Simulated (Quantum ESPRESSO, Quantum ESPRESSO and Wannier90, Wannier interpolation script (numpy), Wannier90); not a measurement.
# Strain and the Hall conductivities of TiPt3

How sensitive is the Hall response of TiPt3 to the lattice?

Main program and level: Quantum ESPRESSO and Wannier90; PBE, plane waves, spinors with spin–orbit coupling; Wannier interpolation.

The database entry behind the starting cell is an old determination (1943), so it need not match the best structure at ambient conditions.

**1. The structure**

The structure is cubic, space group Pm-3m (No. 221). The conventional cell has a = 3.897 Å, b = 3.897 Å, c = 3.897 Å, α = 90.00°, β = 90.00°, γ = 90.00°. Ti has 12 Pt at 2.76 Å nearest. Nearest to Pt lie 4 Ti at 2.76 Å and 8 Pt at 2.76 Å. Farther neighbours are not listed.

The cell is taken from the Crystallography Open Database. 

**2. Self-consistent run, Quantum ESPRESSO**

Without spin–orbit coupling the spin Hall conductivity of a non-magnetic crystal vanishes, so the run uses two-component states. It also sets the energy scale for the windows of the Wannier step.

File scf.in:

```
&control
  calculation = 'scf', prefix = 'w', outdir = './tmp', pseudo_dir = './pseudo'
/
&system
  ibrav = 0, nat = 4, ntyp = 2
  ecutwfc = 71
  occupations = 'smearing', smearing = 'fd', degauss = 0.003675
  nbnd = 107
  noncolin = .true., lspinorb = .true.
/
&electrons
  conv_thr = 1e-09, mixing_beta = 0.4, mixing_mode = 'plain', electron_maxstep = 100
/
CELL_PARAMETERS angstrom
 3.89700000 0.00000000 0.00000000
 0.00000000 3.89700000 0.00000000
 0.00000000 0.00000000 3.89700000
ATOMIC_SPECIES
 Ti 1.0 Ti.upf
 Pt 1.0 Pt.upf
ATOMIC_POSITIONS crystal
 Ti 0.00000000 0.00000000 0.00000000
 Pt 0.00000000 0.50000000 0.50000000
 Pt 0.50000000 0.00000000 0.50000000
 Pt 0.50000000 0.50000000 0.00000000
K_POINTS automatic
 6 6 6 0 0 0
```

The run is started by

```sh
> OMP_NUM_THREADS=1 mpirun -n 4 pw.x -nk 4 -in scf.in > scf.out
```

The program printed:

```text
[excerpt: banner, timings and solver notes left out]
Program PWSCF v.7.5 starts
     bravais-lattice index     =            0
     lattice parameter (alat)  =       7.3643  a.u.
     unit-cell volume          =     399.3814 (a.u.)^3
     number of atoms/cell      =            4
     number of atomic types    =            2
     number of electrons       =        66.00
     number of Kohn-Sham states=          107
[...]
Called by electrons:
     Called by c_bands:
     Called by *egterg:
     Called by h_psi:
                                        0.00s GPU  (     264 calls)
     General routines
     Parallel routines
=------------------------------------------------------------------------------=
   JOB DONE.
=------------------------------------------------------------------------------=
=------------------------------------------------------------------------------=
   JOB DONE.
=------------------------------------------------------------------------------=
[key lines of the parts left out:]
!    total energy              =    -903.82464581 Ry
the Fermi energy is    22.8495 ev
convergence has been achieved in  16 iterations
```

It took 1.8 min on 4 MPI ranks of Arm Neoverse V2, shared host; 7.3 min of CPU time.

Numbers from this step:

| Quantity | Value |
| --- | --- |
| Fermi energy | 22.85 eV |

The run, held to time reversal, converged; its Fermi energy lies at 22.85 eV on this program's zero.

**3. States on the Wannier mesh**

This interface needs every point of a uniform mesh, without symmetry, and many empty states for the outer window.

File nscf.in:

```
&control
  calculation = 'nscf', prefix = 'w', outdir = './tmp', pseudo_dir = './pseudo', verbosity = 'low'
/
&system
  ibrav = 0, nat = 4, ntyp = 2
  ecutwfc = 71
  occupations = 'smearing', smearing = 'fd', degauss = 0.003675
  nbnd = 178
  noncolin = .true., lspinorb = .true.
  nosym = .true., noinv = .true.
/
&electrons
  conv_thr = 1e-09, mixing_beta = 0.4, mixing_mode = 'plain', electron_maxstep = 100, diago_full_acc = .true.
/
CELL_PARAMETERS angstrom
 3.89700000 0.00000000 0.00000000
 0.00000000 3.89700000 0.00000000
 0.00000000 0.00000000 3.89700000
ATOMIC_SPECIES
 Ti 1.0 Ti.upf
 Pt 1.0 Pt.upf
ATOMIC_POSITIONS crystal
 Ti 0.00000000 0.00000000 0.00000000
 Pt 0.00000000 0.50000000 0.50000000
 Pt 0.50000000 0.00000000 0.50000000
 Pt 0.50000000 0.50000000 0.00000000
K_POINTS crystal
64
 0.0000000000 0.0000000000 0.0000000000 0.01562500
 0.0000000000 0.0000000000 0.2500000000 0.01562500
 0.0000000000 0.0000000000 0.5000000000 0.01562500
 ... (the rest of the uniform mesh)
```

The run is started by

```sh
> OMP_NUM_THREADS=1 mpirun -n 4 pw.x -nk 4 -in nscf.in > nscf.out
```

The program printed:

```text
[excerpt: banner, timings and solver notes left out]
[banner, memory and clock lines left out]
     bravais-lattice index     =            0
     lattice parameter (alat)  =       7.3643  a.u.
     unit-cell volume          =     399.3814 (a.u.)^3
     number of atoms/cell      =            4
     number of atomic types    =            2
     number of electrons       =        66.00
     number of Kohn-Sham states=          178
     kinetic-energy cutoff     =      71.0000  Ry
     charge density cutoff     =     284.0000  Ry
[...]
57.1428  57.1428  57.4168  57.4168  58.4608  58.4608  58.9969  58.9969
    59.0344  59.0344  59.6773  59.6773  59.7176  59.7176  61.1366  61.1366
    61.9755  61.9755  63.0433  63.0433  63.2839  63.2839  64.5229  64.5229
    64.8751  64.8751  64.9368  64.9368  65.3281  65.3281  65.6708  65.6708
    66.6095  66.6095
     the Fermi energy is    22.8131 ev
     (compare with:    22.8495 eV, computed in scf)
     XML data file, pseudopotentials, collected wavefunctions
                                        0.00s GPU  (     631 calls)
                                        0.00s GPU  (     631 calls)
```

Run time: 7.9 min. Hardware: 4 MPI ranks; 32 min of CPU time.

**4. The interface to Wannier90**

Overlaps between neighbouring points give spreads and the position operator; the spin matrices serve the spin current.

File pw2wan.in:

```
&inputpp
  outdir = './tmp', prefix = 'w', seedname = 'w'
  write_mmn = .true., write_amn = .true., write_spn = .true., spn_formatted = .true.
/
```

The run is started by

```sh
> OMP_NUM_THREADS=1 mpirun -n 4 pw2wannier90.x -in pw2wan.in > pw2wannier90.out
```

The program printed:

```text
[excerpt: banner, timings and solver notes left out]
[banner, memory and clock lines left out]
     Reading nscf_save data
     ./tmp/w.save/
     IMPORTANT: XC functional enforced from input :
     Exchange-correlation= PBE
                           (   1   4   3   4   0   0   0)
     Any further DFT definition will be discarded
     Please, verify this is what you really want
     Reading collected, re-writing distributed wavefunctions
      Spin CASE ( non-collinear )
  Wannier mode is: standalone
  -----------------
  *** Reading nnkp
  -----------------
[...]
0.000000    0.000000    0.000000  1  1  1    1.000000
[... cut ...]
  *** Compute  A projections
  Number of local k points =       64
  AMN calculated
  ---------------
  *** Compute  M
  ---------------
  Number of local k points =       64
  MMN calculated
  ------------------
  *** Compute  Spin
  ------------------
  Number of local k points =       64
  SPIN calculated
  *** Orbital terms are not computed
  *** SHC terms are not computed
  ----------------
  *** Write bands
  ----------------
  *** Plot info is not printed
  *** Parity info is not printed
  ------------
  *** Stop pp
  ------------
     Internal routines:
     Internal routines:
```

Wall time 66 s (4 MPI ranks).

**5. Wannier90**

The subspace is chosen for smoothness across the zone with the frozen states kept; with no localisation steps the functions are the projections of the trial orbitals on that subspace.

File w.win:

```
num_wann = 72
num_bands = 146
exclude_bands = 1-32
dis_win_max = 63.87
dis_froz_max = 25.85
dis_num_iter = 40
dis_conv_tol = 1e-7
dis_mix_ratio = 0.8
num_iter = 0
conv_tol = 1e-6
conv_window = 4
num_print_cycles = 50
guiding_centres = true
spinors = true
spn_formatted = true
write_u_matrices = true
begin projections
f=0.000000,0.000000,0.000000:s;p;d
f=0.000000,0.500000,0.500000:s;p;d
f=0.500000,0.000000,0.500000:s;p;d
f=0.500000,0.500000,0.000000:s;p;d
end projections
begin unit_cell_cart
ang
 3.89700000 0.00000000 0.00000000
 0.00000000 3.89700000 0.00000000
 0.00000000 0.00000000 3.89700000
end unit_cell_cart
begin atoms_frac
Ti 0.00000000 0.00000000 0.00000000
Pt 0.00000000 0.50000000 0.50000000
Pt 0.50000000 0.00000000 0.50000000
Pt 0.50000000 0.50000000 0.00000000
end atoms_frac
mp_grid = 4 4 4
begin kpoints
 0.0000000000 0.0000000000 0.0000000000
 0.0000000000 0.0000000000 0.2500000000
 0.0000000000 0.0000000000 0.5000000000
 ... (the rest of the uniform mesh)
end kpoints
```

The run is started by

```sh
> OMP_NUM_THREADS=1 mpirun -n 4 wannier90.x w > wannier90.out
```

The program printed:

```text
[excerpt: banners, tables of k-points and intermediate centres left out]
                                    SYSTEM
                                    ------
                              Lattice Vectors (Ang)
                    a_1     3.897000   0.000000   0.000000
                    a_2     0.000000   3.897000   0.000000
                    a_3     0.000000   0.000000   3.897000
                   Unit Cell Volume:      59.18222  (Ang^3)
                        Reciprocal-Space Vectors (Ang^-1)
                    b_1     1.612313   0.000000   0.000000
[...]
 All done: wannier90 exiting
```

Wannier90's subspace iteration was stopped at its cap, which is common practice; the check of the interpolation is the first test of the model.

Numbers from this step:

| Property | Result |
| --- | --- |
| gauge-invariant spread | 58.16 Å² |
| diagonal spread | 0.001997 Å² |
| off-diagonal spread | 42.24 Å² |
| total spread | 100.4 Å² |

Interpolated by postw90 (geninterp) along a path through the zone, the model misses the run's bands near the Fermi energy by 4.4 meV r.m.s. (18 meV at most).

**6. Interpolation on dense meshes**

The spin Berry curvature peaks sharply where spin–orbit coupling splits states near the Fermi energy, so the sum is repeated on finer meshes, and a temperature smooths the occupation step.

A script takes Wannier90's subspace and gauge as they are, with no iterations of its own, and reads the exact spin matrices. Pairs of states closer than 0.02 eV are damped in the spin and orbital sums (the key broadening serves the optics alone). Meshes are rounded to multiples of the Wannier mesh, and the results are averaged over the point group, which imposes its zeros and equalities. The key l_leaves_out drops the listed p shells from the orbital operator. 

File berry.in:

```
seed = w
model = wannier90
reduce_mesh = true
fermi_energy = 22.84950
temperature = 300
threads = 4
electrons = 34
meshes = 12 12 12  28 28 28  40 40 40
outer_window = 12.32 63.87
frozen_window = 12.32 25.85
l_leaves_out = 2 5 8 11  # p shells of the metals
broadening = 0.1
```

The run is started by

```sh
> python berry.py berry.in
```

The program printed:

```text
Wannier interpolation of Berry-phase quantities

 bands 146, functions 72, k-points 64 (4 4 4), neighbours 6
 states in the outer window: 128 to 144; frozen: 44 to 48
 subspace: Omega_I = 58.1630 A^2 [...]; least singular value of the projections 1.21e-01; [...]; share on the trial orbitals 0.9928
 total spread 100.4012 A^2
   n      centre (A)                     spread (A^2)
   1    0.0000    0.0000    0.0000     2.1372
   2    0.0000    0.0000    0.0000     2.1372
   3    0.0000    0.0000    0.0000     2.2552
   4    0.0000    0.0000    0.0000     2.2552
   5    0.0000    0.0000    0.0000     2.2552
   6    0.0000    0.0000    0.0000     2.2552
[...]
sums are averaged over 96 operations of the point group (48 with time reversal)
 Fermi level of the model for 34 electrons at 300 K: 22.8157 eV (-34 meV from the typed one)
 model ready after 8 s

 anomalous Hall conductivity at the Fermi level (S/cm)
   mesh            T = 0: yz          zx          xy    |  T: yz          zx          xy       seconds   points summed
   12   12   12          0.0         0.0         0.0  |         0.0         0.0         0.0       6.4      1728
   28   28   28          0.0         0.0         0.0  |         0.0         0.0         0.0       4.8      1280
   40   40   40          0.0         0.0         0.0  |         0.0         0.0         0.0      12.7      3584
 mesh 12 12 12: spin Hall z:xy x:yz y:zx     287.9     287.9     287.9; orbital    1618.5    1618.5    1618.5; Nernst   0.000   0.000   0.000
 mesh 28 28 28: spin Hall z:xy x:yz y:zx     283.8     283.8     283.8; orbital    1610.9    1610.9    1610.9; Nernst   0.000   0.000   0.000
 mesh 40 40 40: spin Hall z:xy x:yz y:zx     236.5     236.5     236.5; orbital    1614.0    1614.0    1614.0; Nernst   0.000   0.000   0.000
 largest part removed by the averaging on the shifted mesh 12 12 12 (noise of model and mesh): ahc 0, shc 134, ohc 72

 at the Fermi level, T = 300 K: states below 34.000, density of states 0.903 /eV a cell
[...]
plasma energies xx yy zz (eV):    2.215    2.215    2.215
[...]
spin Hall conductivity ((hbar/e) S/cm); rows current, columns field
   x         0.0        0.0        0.0
             0.0        0.0      236.5
             0.0     -236.5        0.0
   y         0.0        0.0     -236.5
             0.0        0.0        0.0
           236.5        0.0        0.0
   z         0.0      236.5        0.0
          -236.5        0.0        0.0
             0.0        0.0        0.0
 orbital (atom-centred) Hall conductivity ((hbar/e) S/cm); rows current, columns field
   x         0.0        0.0        0.0
             0.0        0.0     1614.0
             0.0    -1614.0        0.0
   y         0.0        0.0    -1614.0
             0.0        0.0        0.0
          1614.0        0.0        0.0
   z         0.0     1614.0        0.0
         -1614.0        0.0        0.0
             0.0        0.0        0.0
[...]
done after 31 s
```

Elapsed: 32 s, on 4 threads; peak memory 0.99 GiB.

Counting electrons on the dense mesh moves the Fermi energy by -34 meV from the typed one; the mesh and smearing of the self-consistent run and the miss of the model all enter. All sums of the script use the moved value.

The model follows the run's bands within 1.5 eV of the Fermi energy to 4.4 meV r.m.s. and 18 meV at worst, inside the 50 and 400 meV that were set as limits.

On the meshes from coarse to fine the spin Hall component z:xy at 300 K reads 288, 284 and 236 (hbar/e) S/cm. The last step changes it by about 20 %, so the sum is not converged.

T = 300 K, mesh [40, 40, 40]. Spin Hall conductivity, z:xy = x:yz = y:zx against shift of the Fermi energy, zero at the neutral filling:

shift of the Fermi energy (eV), spin Hall conductivity, z:xy = x:yz = y:zx ((hbar/e) S/cm) and a bar from the least value:
```
    -1.50       -292 #####
    -1.40       -232 ######
    -1.35       -185 #######
    -1.25        -49 #########
    -1.20        -13 ##########
    -1.10         36 ###########
    -1.00         44 ###########
    -0.95         45 ###########
    -0.85         54 ###########
    -0.75         35 ###########
    -0.70         23 ###########
    -0.60         90 ############
    -0.55        113 ############
    -0.45        169 #############
    -0.35        304 ###############
    -0.30        370 #################
    -0.20        467 ##################
    -0.10        367 ################
    -0.05        293 ###############
     0.00        236 ##############
     0.05        183 #############
     0.10        136 ############
     0.20        148 #############
     0.30        220 ##############
     0.35        243 ##############
     0.45        469 ##################
     0.55        802 ########################
     0.60        894 ##########################
     0.70       1123 ##############################
     0.75       1146 ##############################
     0.85       1119 ##############################
     0.95       1030 ############################
     1.00        885 #########################
     1.10        540 ###################
     1.20        278 ###############
     1.25        160 #############
     1.35       -201 #######
     1.40       -382 ###
     1.50       -583
```

**7. The state with spin–orbit coupling, Quantum ESPRESSO**

The cell is changed (volume strain -0.080, counted from the unstrained cell), and the chain is run anew.

The cell differs from the one that the last finished run ended in (a 3.897 → 3.790 Å, b 3.897 → 3.790 Å, c 3.897 → 3.790 Å).

scf.in: that of step 2 with these lines changed.

```diff
@@ -14,5 +14,5 @@
 CELL_PARAMETERS angstrom
- 3.89700000 0.00000000 0.00000000
- 0.00000000 3.89700000 0.00000000
- 0.00000000 0.00000000 3.89700000
+ 3.79017866 0.00000000 0.00000000
+ 0.00000000 3.79017866 0.00000000
+ 0.00000000 0.00000000 3.79017866
 ATOMIC_SPECIES
```

The run is started by

```sh
> OMP_NUM_THREADS=1 mpirun -n 4 pw.x -nk 4 -in scf.in > scf.out
```

The program printed:

```text
[excerpt: banner, timings and solver notes left out]
[banner, memory and clock lines left out]
     bravais-lattice index     =            0
     lattice parameter (alat)  =       7.1624  a.u.
     unit-cell volume          =     367.4309 (a.u.)^3
     number of atoms/cell      =            4
     number of atomic types    =            2
     number of electrons       =        66.00
     number of Kohn-Sham states=          107
[...]
The total energy is F=E-TS. E is the sum of the following terms:
     one-electron contribution =    -167.81258273 Ry
     hartree contribution      =     130.73880144 Ry
     xc contribution           =    -161.09863469 Ry
     ewald contribution        =    -705.60063803 Ry
     convergence has been achieved in  16 iterations
     XML data file, charge density, pseudopotentials, collected wavefunctions
                                        0.00s GPU  (     288 calls)
                                        0.00s GPU  (     288 calls)
[key lines of the parts left out:]
!    total energy              =    -903.77403666 Ry
the Fermi energy is    25.3784 ev
```

The job ended after 1.8 min (4 MPI ranks; 7.1 min of CPU time).

Read from the output:

| Property | Result |
| --- | --- |
| Fermi energy | 25.38 eV |

The run, held to time reversal, converged; its Fermi energy lies at 25.38 eV on this program's zero.

**8. Wannier90**

Wannier90 is run for this member, with no localisation steps.

w.win: that of step 5 with these lines changed.

```diff
@@ -3,4 +3,4 @@
 exclude_bands = 1-32
-dis_win_max = 63.87
-dis_froz_max = 25.85
+dis_win_max = 67.9
+dis_froz_max = 28.38
 dis_num_iter = 40
@@ -24,5 +24,5 @@
 ang
- 3.89700000 0.00000000 0.00000000
- 0.00000000 3.89700000 0.00000000
- 0.00000000 0.00000000 3.89700000
+ 3.79017866 0.00000000 0.00000000
+ 0.00000000 3.79017866 0.00000000
+ 0.00000000 0.00000000 3.79017866
 end unit_cell_cart
```

The run is started by

```sh
> OMP_NUM_THREADS=1 mpirun -n 4 wannier90.x w > wannier90.out
```

The program printed:

```text
[excerpt: banners, tables of k-points and intermediate centres left out]
                                    SYSTEM
                                    ------
                              Lattice Vectors (Ang)
                    a_1     3.790179   0.000000   0.000000
                    a_2     0.000000   3.790179   0.000000
                    a_3     0.000000   0.000000   3.790179
                   Unit Cell Volume:      54.44764  (Ang^3)
                        Reciprocal-Space Vectors (Ang^-1)
                    b_1     1.657754   0.000000   0.000000
[...]
 All done: wannier90 exiting
```

Wannier90's subspace iteration was stopped at its cap, which is common practice; the check of the interpolation is the first test of the model.

Read from the output:

```
gauge-invariant spread : 58.02 Å²
diagonal spread        : 0.002919 Å²
off-diagonal spread    : 42.71 Å²
total spread           : 100.7 Å²
```

Interpolated by postw90 (geninterp) along a path through the zone, the model misses the run's bands near the Fermi energy by 6.4 meV r.m.s. (44 meV at most).

(Part 1 of 2 ends here.)

[Logs and program files are shortened in this print: banners, set-up blocks, solver, clock and traceback lines can be left out without a mark of their own.]

[Logs are printed without paths, hosts, clocks, repeated set-up lines and the standing remarks that a program may print on its own settings, such as how far it seeks lower states.]

[Hosts, paths, dates, database ids (printed as entryN), source tags and the programs' standing remarks are cut or masked in the printed files.]

[Where a cell is said to come from a database of computed structures, the database is the Materials Project.]

[Lattice constants of own cells that a recipe calls measured were typed without a cited source.]
